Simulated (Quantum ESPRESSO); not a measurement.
# MnSb: energy over the lowest against total spin moment, fitted and tested on a withheld row

The database entry behind the starting cell differs from later determinations by our own check (a about 0.5 % long), so it need not match the best structure at ambient conditions.

System: MnSb, 2 Mn and 2 Sb in the cell, space group P6_3/mmc. Cell as run: a = 4.150, b = 4.150, c = 5.780 Å, angles 90.0, 90.0, 120.0°, 4 atoms. From the study “MnSb: energy against a fixed spin moment”.

Method: PBEsol; plane waves with GBRV 1.5 PBEsol potentials (Quantum ESPRESSO 7.5). Settings shared by all rows: cutoff 544.23 eV, 8×8×8 k-mesh, fermi-dirac occupations, smearing width 0.1 eV. All runs start parallel; opposed orders may lie lower.

Computed values, one withheld:

| total spin moment (μB a cell) | energy over the lowest (meV a cell) |
| --- | --- |
| 0 | ? |
| 1.136 | 1784 |
| 2.273 | 1455 |
| 3.409 | 1005 |
| 4.546 | 546 |
| 5.682 | 163 |
| 6.7346 | 0 |
| 6.819 | 1 |
| 7.955 | 301 |
| 9.092 | 1190 |

**Question.** Fit the rows given and predict the energy over the lowest at total spin moment = 0 μB a cell.

**Law.** Time reversal makes the energy at fixed moment even in the moment, so it is expanded as a Landau series in M². In symbols, E = c0 + c2 M² + c4 M⁴ + c6 M⁶, with energy over the lowest in meV a cell.

**Fit.** Least squares on 9 rows gives c0 = 1881.39, c2 = -86.08, c4 = 1.0437 and c6 = -0.0012515.

| total spin moment (μB a cell) | computed | fit | computed − fit |
| --- | --- | --- | --- |
| 1.136 | 1784 | 1772.0 | 12.0 |
| 2.273 | 1455 | 1464.3 | -9.3 |
| 3.409 | 1005 | 1020.0 | -15.0 |
| 4.546 | 546 | 537.2 | 8.8 |
| 5.682 | 163 | 148.1 | 14.9 |
| 6.7346 | 0 | 7.4 | -7.4 |
| 6.819 | 1 | 9.6 | -8.6 |
| 7.955 | 301 | 296.5 | 4.5 |
| 9.092 | 1190 | 1190.7 | -0.7 |

The fit has a minimum at M = 6.7 μB a cell. Its quadratic term is negative, which makes M = 0 a maximum of the fitted curve.

**Prediction.** At total spin moment = 0 μB a cell the law predicts 1881.4 meV a cell. The computed value is 1905 meV a cell, 23.6 above the prediction (1.3 % of it). The row lies beyond the fitted rows, so this is an extrapolation. The miss is 2.4 times the rms residual of the fit, 10.0.

Measured cost of this study's runs, whether or not they are used above (Quantum ESPRESSO's pw.x, SCF, PBEsol, spin-polarised, MnSb, 4 atoms, k-mesh 8×8×8, cutoff 544.2 eV): 10 runs, 1.8 to 2.5 min each, on 2 MPI ranks of Arm Neoverse V1, shared host.

[Hosts, paths, dates, database ids (printed as entryN), source tags and the programs' standing remarks are cut or masked in the printed files.]

[Where a cell is said to come from a database of computed structures, the database is the Materials Project.]
